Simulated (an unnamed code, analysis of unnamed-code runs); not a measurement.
# Zn_Al in AlN (P6_3mc), charge −1, part 2 of 3

How does the lattice of AlN (P6_3mc) respond to Zn_Al at charge −1, and which states lie at the filling edge? The model is a cell of 72 host atoms with 1 Al taken out and 1 Zn put in.

unnamed code; plane-wave PAW DFT, PBE; relaxation and single points of a defect supercell at fixed charge in a uniform background.

So far: The starting structure; Geometry, PBE.

**3. Levels and charges at this geometry**

Level of this step: plane-wave PAW DFT, PBE; single point of a charged defect supercell on the structure relaxed with PBE; PAW set soft_1 (unnamed code).

Defect states can disperse in a cell of this size, so the energy is taken again at a 2×2×2 shifted mesh, on the relaxed structure. This run also reports how far each state near the gap is spread.

The sampling is now a 2×2×2 shifted mesh.

qm1.point/input.yaml reads:

```yaml
crystal:
  checkpoint: "../qm1.relax_smeared.run"
  host: checkpoint
total_charge: -1
basis:
  ecutwfc: 420
  xc_grid: 2
hamiltonian:
  xc: pbe
  pseudopotentials: { kind: paw, paw: { folder: soft_1 } }
kpoints:
  mp_grid: { grid: [2, 2, 2], shift: [0.5, 0.5, 0.5] }
scf:
  occupations: { method: fermi_dirac, width: 0.01 }
  max_iter: 80
output:
  forces: true
  eigenvalues: true
  charged_corrections:
    epsilon: [4.49, 4.49, 4.72]
    static_epsilon: [8.15, 8.15, 9.65]
    defect_position: [0.444444, 0.555556, 0.499618]
  eigenstates: { localisation: true }
  populations: true
  band_densities: [{ bands: [v1, v1] }, { bands: [c1, c1] }]
  write_density: true
  write_potential: true
  volumetric_format: npy
checkpoint:
  read: "../qm1.relax_smeared.run"
  write: "../qm1.point.run"
  compress: false
  write_wavefunctions: false
  write_every: 100000
```

On the command line:

```bash
$ dft run input.yaml --threads 4 --pin off --max-ram 7536MiB --backend cpu --events-out ev --progress --plain --runs-dir out
```

Numbers of over 12 decimals in the logs are rounded to 6 here.

What it wrote:

```text
[...]
Warning: the atoms were moved onto the symmetric positions of the space group found under crystal.symmetry.tolerance 1.0e-5 (fractional; [...]
Warning: crystal.symmetry: narrowed to the stabiliser of the k-point mesh — unitary ops 6 → 2; [...]
Warning: checkpoint.read: the run can stay near the saved state's solution: 52 site(s) moved relative to the saved geometry (max |Δs| = 5.569e-6 fractional); [...]
crystal.checkpoint: the structure is that of <dir>, a `relax` run, at its step 5: its result, under pbe at a charge of -1 e; 72 atoms read, 0 with a starting moment; crystal.structure_sha256 for this input is
[...]
Crystal: 72 atoms, lattice volume = 766.132 Å³
Basis set: ecut = 420 eV, 14913 PW (Γ), exchange–correlation on 128×128×144 points (8 copies of the dense FFT grid, shifted against one another)
Bands: 221, of which v1, the nominal top of the filled ones, is band 149 counted from 1 (148 counted from 0)
Symmetry: 2 space group operations
k-points: 3 of 8 (time reversal used)
[...]
iter 1 solved again at ethr=3.61e-5 eV; its pass at ethr=3.10e-3 eV (dr2=1.07e-1 eV) is discarded
[...]
SCF iter   8: F=-36043.075887 eV  HF=-36043.075887 eV  |F-HF|=1.56e-9  |Δ(HF+E_count)|=   8.82e-8  Δρ=1.49e-6  dr2=1.61e-8  ethr=3.36e-11  ⟨swp⟩=13.3  Hψ=4478  notcnv=0
SCF 1 converged in 8 iterations: F = -36043.075887 eV  dr2 = 1.61e-8
[...]
SCF converged after 8 iterations
Free energy (F): -36043.075887 eV
[...]
Internal energy: -36043.075887 eV  (E = F + TS)
E sigma→0 (E₀):  -36043.075887 eV
Fermi energy:    9.489378 eV
[...]
--- Forces (eV/Å), atoms counted from 1 ---
  atom   1  Al     0.00086393     0.00074532     0.07321084
  atom   2  Al     0.00887175    -0.00819734     0.07536022
  [... 6 atoms left out ...]
  atom   9  Al     0.00836852     0.00377889     0.05165172
  [... 1 atom left out ...]
  atom  11  N      0.06151663     0.03540749    -0.00143138
  [... 21 atoms left out ...]
  atom  33  Al    -0.00663974     0.00383345     0.05134463
  atom  34  Zn     0.00037748    -0.00021794    -0.00848993
  atom  35  N     -0.05931260     0.03424414    -0.00067914
  [... 1 atom left out ...]
  atom  37  Al     0.01458487    -0.00842058     0.06678116
  [... 2 atoms left out ...]
  atom  40  N     -0.00155673     0.00089878    -0.17968647
  atom  41  Al     0.00091164    -0.00913679     0.05165172
  [... 1 atom left out ...]
  atom  43  N      0.00009453    -0.07097871    -0.00143138
  [... 1 atom left out ...]
  atom  45  Al     0.00078100     0.01503827     0.06683399
  [... 27 atoms left out ...]
  max |Σ_I F_I| component: 2.37e-5 eV/Å
[...]
F Makov-Payne    = n/a  (the rows are of the electrons' constant alone; dft place-levels tells what screens the charge)
[...]
--- Band table (eV) ---
[...]
[... further k-points left out ...]
--- Löwdin populations: 72 sites ---
  site symbol       q [e]
     0     Al      1.9364
     1     Al      1.9530
  [... 6 atoms left out ...]
     8     Al      1.9518
  [... 1 atom left out ...]
    10      N      6.1313
  [... 21 atoms left out ...]
    32     Al      1.9518
    33     Zn     10.4984
    34      N      6.1312
  [... 1 atom left out ...]
    36     Al      1.9527
  [... 2 atoms left out ...]
    39      N      6.1258
    40     Al      1.9518
  [... 1 atom left out ...]
    42      N      6.1313
  [... 1 atom left out ...]
    44     Al      1.9527
  [... 27 atoms left out ...]
  spilling = 0.007950 (of n_electrons = 298.000000)
--- Band densities, each state counted as filled ---
  window                                       electrons  max residual (eV)  cut levels
  bands: [v1, v1]                               2.000000            3.1e-10           0
  bands: [c1, c1]                               2.000000             1.8e-4           0
```

The job ended after 35 s (4 threads of Arm Neoverse V2, shared host; peak memory 2.5 GiB; 2.2 min of CPU time).

Under PBE at a 2×2×2 shifted mesh the largest force component on this structure is 0.18 eV/Å, so it isn't at rest in these settings.

States next to the filling edge at the first k-point, on the run's own zero (eigenstates.tsv). The participation number counts the atoms that a state is spread over, of 72; bands count from 0.

| spin | band | energy (eV) | occupation | participation | largest share on | share |
| --- | --- | --- | --- | --- | --- | --- |
| both | 143 | 6.569 | 2.00 | 25.7 | N36 | 0.13 |
| both | 144 | 6.628 | 2.00 | 38.8 | N48 | 0.05 |
| both | 145 | 6.676 | 2.00 | 39.2 | N11 | 0.06 |
| both | 146 | 6.925 | 2.00 | 11.5 | N11 | 0.19 |
| both | 147 | 7.193 | 2.00 | 9.2 | N35 | 0.21 |
| both | 148 | 7.228 | 2.00 | 8.6 | N40 | 0.28 |
| both | 149 | 12.191 | 0.00 | 66.9 | Al54 | 0.02 |
| both | 150 | 12.213 | 0.00 | 65.8 | N63 | 0.02 |
| both | 151 | 12.239 | 0.00 | 65.1 | N23 | 0.02 |
| both | 152 | 12.511 | 0.00 | 63.0 | Al22 | 0.03 |
| both | 153 | 12.568 | 0.00 | 62.8 | Al57 | 0.03 |

Under PBE at the first k-point of a 2×2×2 shifted mesh, the highest filled state is spread over 9 of 72 atoms, and the lowest empty one, 4.96 eV above it, is spread over 67 of 72 atoms.

Valence electrons by atom (Löwdin), nearest atoms first, with the excess over far atoms of the same element, which can also hold differences between inequivalent host sites (the log counts sites from 0):

| atom | distance from the centre (Å) | electrons | excess |
| --- | --- | --- | --- |
| Zn34 | 0.03 | 10.498 | - |
| N35 | 2.02 | 6.131 | 0.110 |
| N43 | 2.02 | 6.131 | 0.110 |
| N11 | 2.02 | 6.131 | 0.110 |
| N40 | 2.08 | 6.126 | 0.104 |
| Al33 | 3.09 | 1.952 | 0.017 |
| Al41 | 3.09 | 1.952 | 0.017 |
| Al9 | 3.09 | 1.952 | 0.017 |

Smooth density of the highest filled band in the ac plane at fractional y = 0.556, through the centre, with atoms of Al and N and Zn within 0.45 Å of it.

Ten steps, logarithmic in the rise over the least value, from '0' (0.00 Å⁻³) to '9' (0.52 Å⁻³), each cell a mean:
```
00000000000000000000000000
00000000000000000000000000
00000000000000000000000000
00000000002221000000000000
00000000124553100000000000
00000000136874200000000000
00010000025863100001100000
00110000026985200000110000
00110000135764200000100000
00000000123332100000000000
00000001112663100000000000
00000122226995211100000000
00000133315872122110000000
00000023323542211110000000
00000012211221101110000000
00000001100000000000000000
00000000000000000000000000
00110000000000000001100000
00221000001121000012210000
00121000001211000012221000
00120000001100000001220000
00000000000000000000110000
00000000000000000000000000
00000000000000000000000000
```
Columns run along a (9.4 Å), rows up along c (10.0 Å). Atoms in or near the plane, at fractional coordinates: Al at (0.11, 0.50), N at (0.11, 0.19), Al at (0.11, 0.00), N at (0.11, 0.69), Zn at (0.44, 0.50), N at (0.44, 0.19), Al at (0.44, 0.00), N at (0.44, 0.71), Al at (0.78, 0.50), N at (0.78, 0.19), Al at (0.78, 0.00), N at (0.78, 0.69).

Smooth density of the lowest empty band in the ac plane at fractional y = 0.556, through the centre, with atoms of Al and N and Zn within 0.45 Å of it.

Values in units of 1e-2 Å⁻³, 13 rows by 16 columns, each cell a mean:
```
0.1 0.2 0.2 0.1 0.1 0.1 0.1 0.2 0.1 0.1 0.0 0.1 0.1 0.1 0.1 0.1
0.4 0.5 0.4 0.2 0.1 0.2 0.3 0.3 0.2 0.1 0.1 0.1 0.2 0.2 0.2 0.3
0.4 0.2 0.2 0.3 0.4 0.3 0.1 0.1 0.1 0.3 0.2 0.1 0.1 0.1 0.6 0.8
0.3 2.0 1.1 0.1 0.2 0.1 0.9 1.7 0.4 0.1 0.2 0.4 1.4 0.6 0.3 0.4
0.2 1.0 0.6 0.2 0.3 0.1 0.5 1.0 0.2 0.3 0.3 0.3 0.8 0.4 0.1 0.2
0.4 0.2 0.2 0.3 0.3 0.3 0.2 0.2 0.3 0.4 0.3 0.2 0.1 0.1 0.3 0.4
0.3 0.1 0.1 0.1 0.1 0.1 0.2 0.5 0.2 0.1 0.1 0.1 0.0 0.1 0.2 0.2
0.1 0.2 0.2 0.1 0.0 0.0 0.1 0.2 0.1 0.0 0.0 0.1 0.1 0.1 0.1 0.1
0.3 0.2 0.2 0.2 0.2 0.2 0.1 0.1 0.2 0.2 0.2 0.1 0.1 0.1 0.3 0.4
0.2 0.4 0.3 0.2 0.2 0.1 0.2 0.3 0.1 0.3 0.2 0.2 0.4 0.2 0.3 0.4
0.2 1.7 1.1 0.1 0.1 0.1 0.8 1.4 0.3 0.1 0.1 0.5 1.7 0.7 0.1 0.1
0.2 0.2 0.2 0.2 0.2 0.2 0.1 0.2 0.1 0.2 0.2 0.1 0.2 0.2 0.3 0.3
0.5 0.1 0.1 0.2 0.2 0.3 0.1 0.1 0.2 0.2 0.1 0.1 0.1 0.2 0.4 0.5
```
Columns run along a (9.4 Å), rows up along c (10.0 Å). Atoms in or near the plane, at fractional coordinates: Al at (0.11, 0.50), N at (0.11, 0.19), Al at (0.11, 0.00), N at (0.11, 0.69), Zn at (0.44, 0.50), N at (0.44, 0.19), Al at (0.44, 0.00), N at (0.44, 0.71), Al at (0.78, 0.50), N at (0.78, 0.19), Al at (0.78, 0.00), N at (0.78, 0.69).

Electrostatic potential energy in the ac plane at fractional y = 0.556, through the centre, with atoms of Al and N and Zn within 0.45 Å of it. With pseudopotentials it is smooth inside the atoms' cores, unlike the true potential.

Ten even steps from '_' (-40 eV) to '@' (11 eV), each cell a mean:
```
%%**%%@@####@@@@@@####@@%%**%%@@@@%%**%%@@%%**%%@@@@
@@##****##%%@@@@@@%%******##@@@@@@@@%%******%%@@@@@@
@@@@%%%%@@@@@@@@@@@@@@%%%%@@@@@@@@@@@@%%%%%%@@@@@@@@
@@@@@@@@@@@@@@@@@@@@@@@@@@@@@@@@@@@@@@@@@@@@@@@@@@@@
@@@@@@@@@@@@%%%%%%@@@@@@@@@@@@%%%%%%@@@@@@@@@@%%%%%%
%%@@####%%%%####%%%%##==++%%%%####%%@@%%##%%@@%%####
%%**....==%%%%##%%%%--____++%%%%##%%##::__--##%%####
@@++____--%%@@@@@@@@==__..**@@@@@@@@##..__..##@@@@@@
@@%%++==##@@@@@@@@@@@@####@@@@@@@@@@@@**==**@@@@@@@@
@@%%####%%@@@@@@@@@@%%####@@@@@@@@@@@@%%##%%@@@@@@@@
%%**####**%%@@@@@@%%--....++%%@@@@@@##**##**##@@@@@@
####@@@@%%##@@@@@@**______::##@@@@%%**%%@@%%**%%@@@@
%%**%%@@####@@@@@@##..____--%%@@@@%%**%%@@%%**%%@@@@
@@##****##%%@@@@@@@@**==++##@@@@@@@@%%******%%@@@@@@
@@@@%%%%@@@@@@@@@@@@@@@@@@@@@@@@@@@@@@%%%%%%@@@@@@@@
@@@@@@@@@@@@@@@@@@@@@@@@@@@@@@@@@@@@@@@@@@@@@@@@@@@@
@@@@@@@@@@@@%%%%%%@@@@@@@@@@@@%%%%%%@@@@@@@@@@%%%%%%
%%@@####%%@@######@@%%##%%@@%%####%%@@%%##%%@@%%####
%%**....==%%%%##%%%%==..::**%%####%%##--__--##%%####
@@++____--%%@@@@@@%%--____++@@@@@@@@##..__..##@@@@@@
@@%%====##@@@@@@@@@@##==++%%@@@@@@@@@@**==**@@@@@@@@
@@%%####%%@@@@@@@@@@%%####%%@@@@@@@@@@%%##%%@@@@@@@@
%%**####**%%@@@@@@%%**####**%%@@@@@@##**##**##@@@@@@
####@@@@####@@@@@@####@@@@####@@@@%%**%%@@%%**%%@@@@
```
Columns run along a (9.4 Å; values clipped at the 3rd and 97th percentile), rows up along c (10.0 Å). Atoms in or near the plane, at fractional coordinates: Al at (0.11, 0.50), N at (0.11, 0.19), Al at (0.11, 0.00), N at (0.11, 0.69), Zn at (0.44, 0.50), N at (0.44, 0.19), Al at (0.44, 0.00), N at (0.44, 0.71), Al at (0.78, 0.50), N at (0.78, 0.19), Al at (0.78, 0.00), N at (0.78, 0.69).

(Part 2 of 3 ends here.)

[Logs are printed without paths, hosts, clocks, repeated set-up lines and the standing remarks that a program may print on its own settings, such as how far it seeks lower states.]

[Hosts, paths, dates, database ids (printed as entryN), source tags and the programs' standing remarks are cut or masked in the printed files.]

[A defect's name tells the site on which it was built; relaxed atoms can leave that site.]

[For some hosts the program warned that the k-mesh of the response run may be too coarse for force constants and the static dielectric constant; such warnings are not shown here.]
